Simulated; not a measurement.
# SnO2 (P4_2/mnm):La_Sn, thermodynamic levels from a 72-atom cell

Aim: at which Fermi levels does La_Sn in SnO2 (P4_2/mnm) change its charge? The model is a cell of 72 host atoms with 1 Sn taken out and 1 La put in.

Main program and level: unnamed code; place-levels on r2SCAN runs: charge-transition levels and formation energies with image-charge correction and potential alignment at the atomic sites; PAW set soft_1.

The experiments to compare with:

For SnO2, rutile (bulk crystal), “Study on the Photocatalytic Properties of Flower-Shaped SnO2” (2022, pmc:9565917) quotes earlier work: band gap (experimental gap quoted from earlier work) 3.6 eV [literature value quoted in passing in the paper's theory part; sample, method and …].

## Step 1: Set-up

The cell holds 72 atoms: 23 Sn, 48 O and 1 La. Its edges and angles: a = 9.516 Å, b = 9.516 Å, c = 9.602 Å, α = 90.0°, β = 90.0°, γ = 90.0°. It derives from SnO2 (space group P4_2/mnm). Nearest the centre at fractional (0.500, 0.500, 0.667): La68 at 0.00 Å, O71 at 2.06 Å, O18 at 2.06 Å, O28 at 2.07 Å, O45 at 2.07 Å, O34 at 2.07 Å, O51 at 2.07 Å, Sn62 at 3.20 Å.

Coordinates:

```xyz
72
Lattice="9.5155 0.0000 0.0000 0.0000 9.5155 0.0000 0.0000 0.0000 9.6020" Properties=species:S:1:pos:R:3 pbc="T T T"
Sn    2.3789    2.3789    1.6003
Sn    0.0000    0.0000    0.0000
O     0.9233    3.8345    1.6003
O     3.8345    0.9233    1.6003
O     1.4556    1.4556    0.0000
O     3.3022    3.3022    0.0000
Sn    2.3789    2.3789    4.8010
Sn    0.0000    0.0000    3.2007
O     0.9233    3.8345    4.8010
O     3.8345    0.9233    4.8010
O     1.4556    1.4556    3.2007
O     3.3022    3.3022    3.2007
Sn    2.3789    2.3789    8.0017
Sn    0.0000    0.0000    6.4014
O     0.9233    3.8345    8.0017
O     3.8345    0.9233    8.0017
O     1.4556    1.4556    6.4014
O     3.3022    3.3022    6.4014
Sn    2.3789    7.1366    1.6003
Sn    0.0000    4.7578    0.0000
O     0.9233    8.5922    1.6003
O     3.8345    5.6810    1.6003
O     1.4556    6.2134    0.0000
O     3.3022    8.0599    0.0000
Sn    2.3789    7.1366    4.8010
Sn    0.0000    4.7578    3.2007
O     0.9233    8.5922    4.8010
O     3.8345    5.6810    4.8010
O     1.4556    6.2134    3.2007
O     3.3022    8.0599    3.2007
Sn    2.3789    7.1366    8.0017
Sn    0.0000    4.7578    6.4014
O     0.9233    8.5922    8.0017
O     3.8345    5.6810    8.0017
O     1.4556    6.2134    6.4014
O     3.3022    8.0599    6.4014
Sn    7.1366    2.3789    1.6003
Sn    4.7578    0.0000    0.0000
O     5.6810    3.8345    1.6003
O     8.5922    0.9233    1.6003
O     6.2134    1.4556    0.0000
O     8.0599    3.3022    0.0000
Sn    7.1366    2.3789    4.8010
Sn    4.7578    0.0000    3.2007
O     5.6810    3.8345    4.8010
O     8.5922    0.9233    4.8010
O     6.2134    1.4556    3.2007
O     8.0599    3.3022    3.2007
Sn    7.1366    2.3789    8.0017
Sn    4.7578    0.0000    6.4014
O     5.6810    3.8345    8.0017
O     8.5922    0.9233    8.0017
O     6.2134    1.4556    6.4014
O     8.0599    3.3022    6.4014
Sn    7.1366    7.1366    1.6003
Sn    4.7578    4.7578    0.0000
O     5.6810    8.5922    1.6003
O     8.5922    5.6810    1.6003
O     6.2134    6.2134    0.0000
O     8.0599    8.0599    0.0000
Sn    7.1366    7.1366    4.8010
Sn    4.7578    4.7578    3.2007
O     5.6810    8.5922    4.8010
O     8.5922    5.6810    4.8010
O     6.2134    6.2134    3.2007
O     8.0599    8.0599    3.2007
Sn    7.1366    7.1366    8.0017
La    4.7578    4.7578    6.4014
O     5.6810    8.5922    8.0017
O     8.5922    5.6810    8.0017
O     6.2134    6.2134    6.4014
O     8.0599    8.0599    6.4014
```

Screening for the image-charge correction: ε∞ = (4.60, 4.60, 4.91), ε0 = (13.48, 13.48, 10.42), from a response run on this crystal (DFPT, PBEsol) at that run's own cell.

The cell's shortest repeat is 9.5 Å.

## Step 2: Charge states

A transition level is the Fermi level at which two charge states cost the same, so each charge needs its own total energy, at its own relaxed structure.

Random displacements of about 0.05 Å break the site symmetry at the start, so that the relaxation can reach a distorted minimum if there is one. Forces are taken at one point at (¼, ¼, ¼). The cell holds 1 electron more than the neutral one, with a uniform background that keeps it neutral on the whole.

The sampling was tested on the host first: at the k-points planned (1x1x1 shifted 0.25 0.25 0.25) its energy lies 0.000 eV an atom from the dense-mesh value, under the bound of 0.02 eV set for this test; that bounds the host's error, not the defect's.

One of the inputs; charge, spin and start change from state to state.

qm1.relax/input.yaml reads:

```yaml
crystal:
  lattice:
    - [4.75775154, 0.0, 0.0]
    - [0.0, 4.75775154, 0.0]
    - [0.0, 0.0, 3.20068146]
  atoms:
    - { symbol: Sn, position: [0.5, 0.5, 0.5] }
    - { symbol: Sn, position: [0.0, 0.0, 0.0] }
    - { symbol: O, position: [0.19405723, 0.80594277, 0.5] }
    - { symbol: O, position: [0.80594277, 0.19405723, 0.5] }
    - { symbol: O, position: [0.30594277, 0.30594277, 0.0] }
    - { symbol: O, position: [0.69405723, 0.69405723, 0.0] }
  supercell: [2, 2, 3]
  defects: [{ substitution: { at: 67, symbol: La } }]
total_charge: -1
basis:
  ecutwfc: 500
  xc_grid: 2
hamiltonian:
  xc: r2scan
  pseudopotentials: { kind: paw, paw: { folder: soft_1 } }
kpoints:
  mp_grid: { grid: [1, 1, 1], shift: [0.25, 0.25, 0.25] }
scf:
  occupations: { method: fixed }
  max_iter: 100
output:
  forces: true
  charged_corrections: { epsilon: [4.6, 4.6, 4.91], static_epsilon: [13.48, 13.48, 10.42] }
relax:
  f_tol: 0.02
  max_steps: 80
  random_displacement: { amplitude: 0.05, seed: 4362 }
checkpoint:
  write: "../qm1.relax.run"
  compress: false
  write_wavefunctions: true
  write_every: 100000
```

The run is started by

```sh
> dft run input.yaml --threads 4 --pin off --max-ram 15073MiB --backend cpu --events-out ev --progress --plain --runs-dir out
```

Defect states can disperse in a cell of this size, so the energy is taken again at a 2×2×2 shifted mesh, on the relaxed structure.

The run of this state that the levels use, under r2SCAN:

qm1.point/input.yaml reads:

```yaml
crystal:
  checkpoint: "../qm1.relax.run"
  host: checkpoint
total_charge: -1
basis:
  ecutwfc: 500
  xc_grid: 2
hamiltonian:
  xc: r2scan
  pseudopotentials: { kind: paw, paw: { folder: soft_1 } }
kpoints:
  mp_grid: { grid: [2, 2, 2], shift: [0.5, 0.5, 0.5] }
scf:
  occupations: { method: fermi_dirac, width: 0.01 }
  max_iter: 100
output:
  forces: true
  eigenvalues: true
  charged_corrections:
    epsilon: [4.6, 4.6, 4.91]
    static_epsilon: [13.48, 13.48, 10.42]
    defect_position: [0.5, 0.5, 0.666667]
  eigenstates: { localisation: true }
  populations: true
  band_densities: [{ bands: [v1, v1] }, { bands: [c1, c1] }]
  write_density: true
  write_potential: true
  volumetric_format: npy
checkpoint:
  read: "../qm1.relax.run"
  write: "../qm1.point.run"
  compress: false
  write_wavefunctions: false
  write_every: 100000
```

Relaxations under r2SCAN at one point at (¼, ¼, ¼); times on 4 threads of Arm Neoverse V1, shared host:

```tsv
charge	moment (μB)	occupations	outcome	steps	largest displacement against the far atoms (Å)	time
−1	0	fixed	converged	5	0.26	3.2 min
0	1	fixed	converged	9	0.36	14 min
+1	0	fixed	not converged	1	-	4.7 min
+1	0	fermi-dirac	converged	10	0.36	6.1 min
+1	2	fixed	converged	9	0.38	13 min
```

Single points under r2SCAN at a 2×2×2 shifted mesh; times on 4 threads of Arm Neoverse V1, shared host:

```tsv
charge	moment (μB)	occupations	outcome	time
−1	0	fermi-dirac	converged	3 min
0	1	fermi-dirac	converged	7.4 min
+1	0	fermi-dirac	converged	3.5 min
+1	2	fermi-dirac	converged	7.4 min
```

Distances (Å) from La68 to the nearest atoms after relaxation with r2SCAN:

```tsv
charge	moment (μB)	1.	2.	3.	4.	5.	6.
−1	0	O 2.27	O 2.27	O 2.32	O 2.32	O 2.32	O 2.32
0	1	O 2.27	O 2.27	O 2.28	O 2.28	O 2.39	O 2.39
+1	0	O 2.27	O 2.27	O 2.29	O 2.29	O 2.38	O 2.38
+1	2	O 2.24	O 2.24	O 2.28	O 2.28	O 2.39	O 2.39
```

## Step 3: Placing the levels, r2SCAN

A charged cell interacts with its images and the background, and its potential has another zero than the host's. place-levels removes the first by a point-charge model, screened by the static dielectric constant since the ions have relaxed around the charge, and the second by comparing potentials at atoms far from the defect.

The host is a run of the defect-free crystal in the same cutoffs, grids and k-points, so that basis and sampling errors cancel in part in the differences. The host is run in a cell of 6 atoms on a matching mesh. Its band edges are searched through the zone by a band path, so the gap is smaller than, or equal to, that on the mesh. Chemical potentials are energies per atom of Sn (alpha-Sn (diamond)) and La (dhcp), run with the same functional and cutoff.

levels.point.yaml reads:

```yaml
host:
  run: host.point.run
states: [qm1.point.run, q0_M1.point.run, qp1.point.run, qp1_M2.point.run]
geometry_from:
  qm1.point.run: qm1.relax.run
  q0_M1.point.run: q0_M1.relax.run
  qp1.point.run: qp1.relax_smeared.run
  qp1_M2.point.run: qp1_M2.relax.run
  host.point.run: host.relax.run
chemical_potentials:
  Sn:
    energy: -6038.703821
    dataset: <sha256 of the dataset>
  La:
    energy: -6264.872275
    dataset: "<sha256 of the dataset>"
epsilon: [4.6, 4.6, 4.91]
static_epsilon: [13.48, 13.48, 10.42]
vertical:
  - { from: qm1.point.run, to: qm1.point_neutral.run }
  - { from: qp1.point.run, to: qp1.point_neutral.run }
  - { from: qp1_M2.point.run, to: qp1_M2.point_neutral.run }
```

The run is started by

```sh
> dft place-levels levels.point.yaml -- --threads 4 --pin off --max-ram 15073MiB
```

Numbers of over 12 decimals in the logs are rounded to 6 here.

Output:

```text
[... repeated set-up lines and file paths are left out, and long positions are rounded to six places ...]
(+1/0) 0.020 eV beneath the valence edge (-0.201 eV without the band-filling correction), in the valence band
(0/-1) 0.076 eV above the valence edge, 1.719 eV under the conduction edge
formation energy of charge +1: -0.519 eV with the Fermi level at the valence edge
formation energy of charge 0: -0.540 eV with the Fermi level at the valence edge
formation energy of charge -1: -0.464 eV with the Fermi level at the valence edge
vertical -1 to 0: no energy, since no alignment is typed
  the change from vertical[0].from (qm1.point.run) to vertical[0].to (qm1.point_neutral.run): by its potential at epsilon [4.6, 4.6, 4.91] it stands at 0.500 0.498 0.170, with an rms radius of about 5.6 Å (3.0 3.0 3.6 Å across the planes of the cell's [...]
vertical +1 to 0: no energy, since no alignment is typed
  the change from vertical[1].from (qp1.point.run) to vertical[1].to (qp1.point_neutral.run): by its potential at epsilon [4.6, 4.6, 4.91] it stands at 0.498 0.502 0.167, with an rms radius of about 6.2 Å (3.5 3.5 3.8 Å across the planes of the cell's [...]
vertical +1 to 0: no energy, since no alignment is typed
  the change from vertical[2].from (qp1_M2.point.run) to vertical[2].to (qp1_M2.point_neutral.run): by its potential at epsilon [4.6, 4.6, 4.91] it stands at 0.487 0.512 0.166, with an rms radius of about 5.5 Å (3.0 3.0 3.6 Å across the planes of the cell's [...]
  edges by r2scan, gap 1.795 eV; the host is sampled to repeats of 26.91 Å
  the defect's cells are sampled to repeats of 26.91 Å, like sampling
  charge +1: -172466.2574 eV with its correction of +0.175 eV, at epsilon [13.48, 13.48, 10.42], aligned at sites: +0.0031 eV, mean over 37 atomic sites at or beyond 4.76 Å from the defect at [0.5000, 0.5000, 0.6667], with +0.000000 for the charge's moments [...]
  charge 0: +0.000 eV for its dipole among its images, +0.000 omitted
  states[1] (q0_M1.point.run): levels filled in part (TS 0.004 eV): its energy is of no whole electron's
  charge -1: -172448.5154 eV with its correction of +0.039 eV, at epsilon [13.48, 13.48, 10.42], aligned at sites: +0.1327 eV, mean over 37 atomic sites at or beyond 4.76 Å from the defect at [0.5000, 0.5000, 0.6667], with -0.036386 for the charge's moments [...]
  charge +1: states[2] (qp1.point.run) stands 0.028 eV higher, with a moment of 0.00 μB against 2.00
  states[2] (qp1.point.run): levels filled in part (TS 0.006 eV): its energy is of no whole electron's
  of states[3] (qp1_M2.point.run): it parts from the run at its places by a charge that spreads by about 3.6 Å along one vector (1.7 Å or more is wide), by its potential at epsilon [4.6, 4.6, 4.91], taken for that of held ions (one typed too small widens it), [...]
  of states[1] (q0_M1.point.run): its displacements don't fall off away from the defect: farther atoms stand 0.021 Å off the host's places. [...]
  of states[0] (qm1.point.run): it parts from the run at its places by a charge that spreads by about 3.6 Å along one vector (1.7 Å or more is wide), by its potential at epsilon [4.6, 4.6, 4.91], taken for that of held ions (one typed too small widens it), [...]
  of states[2] (qp1.point.run): it parts from the run at its places by a charge that spreads by about 3.8 Å along one vector (1.7 Å or more is wide), by its potential at epsilon [4.6, 4.6, 4.91], taken for that of held ions (one typed too small widens it), [...]
  of vertical[0].from (qm1.point.run): its displacements don't fall off away from the defect: farther atoms stand 0.013 Å off the host's places. [...]
  vertical[0].to (qm1.point_neutral.run): levels filled in part (TS 0.001 eV): its energy is of no whole electron's
  of vertical[0].to (qm1.point_neutral.run): its displacements don't fall off away from the defect: farther atoms stand 0.013 Å off the host's places. [...]
  vertical[1].from (qp1.point.run): levels filled in part (TS 0.006 eV): its energy is of no whole electron's
  of vertical[1].from (qp1.point.run): its displacements don't fall off away from the defect: farther atoms stand 0.019 Å off the host's places. [...]
  vertical[1].to (qp1.point_neutral.run): levels filled in part (TS 0.004 eV): its energy is of no whole electron's
  of vertical[1].to (qp1.point_neutral.run): its displacements don't fall off away from the defect: farther atoms stand 0.019 Å off the host's places. [...]
  of vertical[2].from (qp1_M2.point.run): its displacements don't fall off away from the defect: farther atoms stand 0.032 Å off the host's places. [...]
  vertical[2].to (qp1_M2.point_neutral.run): levels filled in part (TS 0.004 eV): its energy is of no whole electron's
  of vertical[2].to (qp1_M2.point_neutral.run): its displacements don't fall off away from the defect: farther atoms stand 0.032 Å off the host's places. [...]
```

Run time: 0.49 s. Hardware: 4 threads of Arm Neoverse V1, shared host.

Levels between the charges placed, in eV above the valence top:

```tsv
	gap (eV)	(+1/0)	(0/−1)
r2SCAN	1.80	-0.02	0.08
```

Corrections by state:

```tsv
charge	moment (μB)	image terms and alignment (eV)	band filling (eV)	ε used	over the lowest of its charge, as the program ranks them, band filling apart (eV)
+1	2.0	0.175	-0.181	principal values (10.42, 13.48, 13.48)	0.000
0	1.0	0.000	-	-	0.000
−1	0.0	0.039	-	principal values (10.42, 13.48, 13.48)	0.000
+1	0.0	0.155	-	principal values (10.42, 13.48, 13.48)	0.028
```

The charged structures listed were also run neutral, and place-levels reads from each pair, by the potential or the spins, how wide the charge is by which they differ; that can be the carrier of either run.

```tsv
charge	rms radius (Å)	spread where it is widest against the cell (Å)	wide from (Å)	reading
+1	5.5	3.61	1.66	wide
−1	5.6	3.58	1.66	wide
```

The neutral runs of these pairs need not share the spin of the lowest neutral state, and very wide values only mean spread over the cell.

From the program's caveats on the states, each cut to its opening words:

- charge +1 (2 μB), −1: it parts from the run at its places by a charge that spreads by about 3.6 Å along one vector (1.7 Å or more is wide), by its potential at epsilon [4.6, 4.6, [...]
- charge +1 (2 μB): a band-filling correction moves a carrier to the host's band edge, which changes its energy by -0.181 eV
- charge +1 (2 μB): its displacements don't fall off away from the defect: farther atoms stand 0.032 Å off the host's places
- charge +1 (2 μB), 0 (1 μB): flagged: stability check not made
- charge 0 (1 μB): its displacements don't fall off away from the defect: farther atoms stand 0.021 Å off the host's places
- charge −1: its displacements don't fall off away from the defect: farther atoms stand 0.013 Å off the host's places
- charge +1: it parts from the run at its places by a charge that spreads by about 3.8 Å along one vector (1.7 Å or more is wide), by its potential at epsilon [4.6, 4.6, [...]
- charge +1: its alignment with the host at atomic sites is doubtful: the mean over the far sites moves by +0.0529 eV from their farther parts to their nearer, more than [...]
- charge +1: its displacements don't fall off away from the defect: farther atoms stand 0.019 Å off the host's places

The host's formation energy from the elements is -1.867 eV per atom; it sets how far the chemical potentials can move.

Limit set by the element alone; other compounds of these elements are not counted. Chemical potentials from the elements' reference states: O 0.00 eV, Sn -5.60 eV, La 0.00 eV. Formation energies (O-rich), with the Fermi level at the valence top and at the conduction bottom (gap 1.80 eV):

```tsv
charge	at valence top (eV)	at conduction bottom (eV)	correction included (eV)
+1	-6.12	-4.33	-0.01
0	-6.14	-6.14	0.00
−1	-6.06	-7.86	0.04
```

```json
{"Fermi level (eV)": "0.00", "lowest formation energy (eV)": "-6.14"}
{"Fermi level (eV)": "0.16", "lowest formation energy (eV)": "-6.23"}
{"Fermi level (eV)": "0.33", "lowest formation energy (eV)": "-6.39"}
{"Fermi level (eV)": "0.49", "lowest formation energy (eV)": "-6.55"}
{"Fermi level (eV)": "0.65", "lowest formation energy (eV)": "-6.72"}
{"Fermi level (eV)": "0.82", "lowest formation energy (eV)": "-6.88"}
{"Fermi level (eV)": "0.98", "lowest formation energy (eV)": "-7.04"}
{"Fermi level (eV)": "1.14", "lowest formation energy (eV)": "-7.21"}
{"Fermi level (eV)": "1.31", "lowest formation energy (eV)": "-7.37"}
{"Fermi level (eV)": "1.47", "lowest formation energy (eV)": "-7.53"}
{"Fermi level (eV)": "1.63", "lowest formation energy (eV)": "-7.70"}
{"Fermi level (eV)": "1.80", "lowest formation energy (eV)": "-7.86"}
```

Limit set by the element alone; other compounds of these elements are not counted. Chemical potentials from the elements' reference states: Sn 0.00 eV, O -2.80 eV, La 0.00 eV. Formation energies (Sn-rich), with the Fermi level at the valence top and at the conduction bottom (gap 1.80 eV):

```tsv
charge	at valence top (eV)	at conduction bottom (eV)	correction included (eV)
+1	-0.52	1.28	-0.01
0	-0.54	-0.54	0.00
−1	-0.46	-2.26	0.04
```

Fermi level (eV), lowest formation energy (eV) and a bar from the least value:
```
     0.00      -0.54 ##############################
     0.16      -0.63 ############################
     0.33      -0.79 ##########################
     0.49      -0.95 #######################
     0.65      -1.12 ####################
     0.82      -1.28 #################
     0.98      -1.44 ##############
     1.14      -1.61 ###########
     1.31      -1.77 #########
     1.47      -1.93 ######
     1.63      -2.10 ###
     1.80      -2.26
```

## Step 4: Outcome

| Item | Value |
| --- | --- |
| gap of the host | 1.80 eV (r2SCAN) |
| level (plus 1/0) | 0.02 eV below the valence top (-0.20 eV above the valence top without the band-filling term) |
| level (0/minus 1) | 0.08 eV above the valence top |
| lowest of the charges placed, just above the valence top (0.02 eV) | 0 |
| lowest of the charges placed, just below the conduction bottom (0.02 eV) | −1 |
| lowest formation energy at mid-gap of the charges run, O-rich | -6.96 eV |
| lowest formation energy at mid-gap of the charges run, Sn-rich | -1.36 eV |

Of the charges placed (−1, 0 and +1), the lowest changes at 0.08 eV (0/−1) above the valence top, in a gap of 1.80 eV. (0/−1) lies 0.08 eV from a band edge, less than the doubt on such levels. Charges below −1 were not placed, so these runs say nothing of levels that involve them. States placed: +1 at 2 μB and 0 μB; 0 at 1 μB; −1 at 0 μB. Other spin states or structures, where not listed, weren't placed. The program finds carriers beyond a band edge of the host and adds a band-filling term at charge +1 (-0.18 eV); steps to such a charge show no bound level, and a defect level inside a band would be read the same way. La is taken at its element; compounds, which aren't counted here, bound the chemical potentials and would shift these formation energies. The lowest formation energy (O-rich and Sn-rich) is negative across the gap, so the defect would form by itself: these chemical potentials lie beyond what competing compounds allow, or the host is unstable against it. The program doubts the alignment of potentials for at least one state, a sign that the cell is small. What this leaves open: r2SCAN makes the gap too small and tends to spread out bound carriers; where a gas molecule sets a chemical potential or the host's formation energy, its binding is uncorrected; spin–orbit coupling, which can matter with heavy atoms, is left out.

Computed beside measured:

| quantity | measured | r2SCAN |
| --- | --- | --- |
| band gap (least gap of the host) (eV) | 3.6 | 1.80 (-1.80 eV) |

Measured values from pmc:9565917 (2022).

Verdict: The band gap is off by -1.80 eV. Local and semilocal functionals usually give gaps below the measured ones. Spin-orbit coupling, left out here, can change the gap with such heavy elements. Zero-point and thermal motion shift the measured gap.

[Logs are printed without paths, hosts, clocks, repeated set-up lines and the standing remarks that a program may print on its own settings, such as how far it seeks lower states.]

[Hosts, paths, dates, database ids (printed as entryN), source tags and the programs' standing remarks are cut or masked in the printed files.]

[Where a table of states has a column of steps, it counts the stored structures, which are thinned; the runs took as many ionic steps or more.]

[A defect's name tells the site on which it was built; relaxed atoms can leave that site.]

[For some hosts the program warned that the k-mesh of the response run may be too coarse for force constants and the static dielectric constant; such warnings are not shown here.]
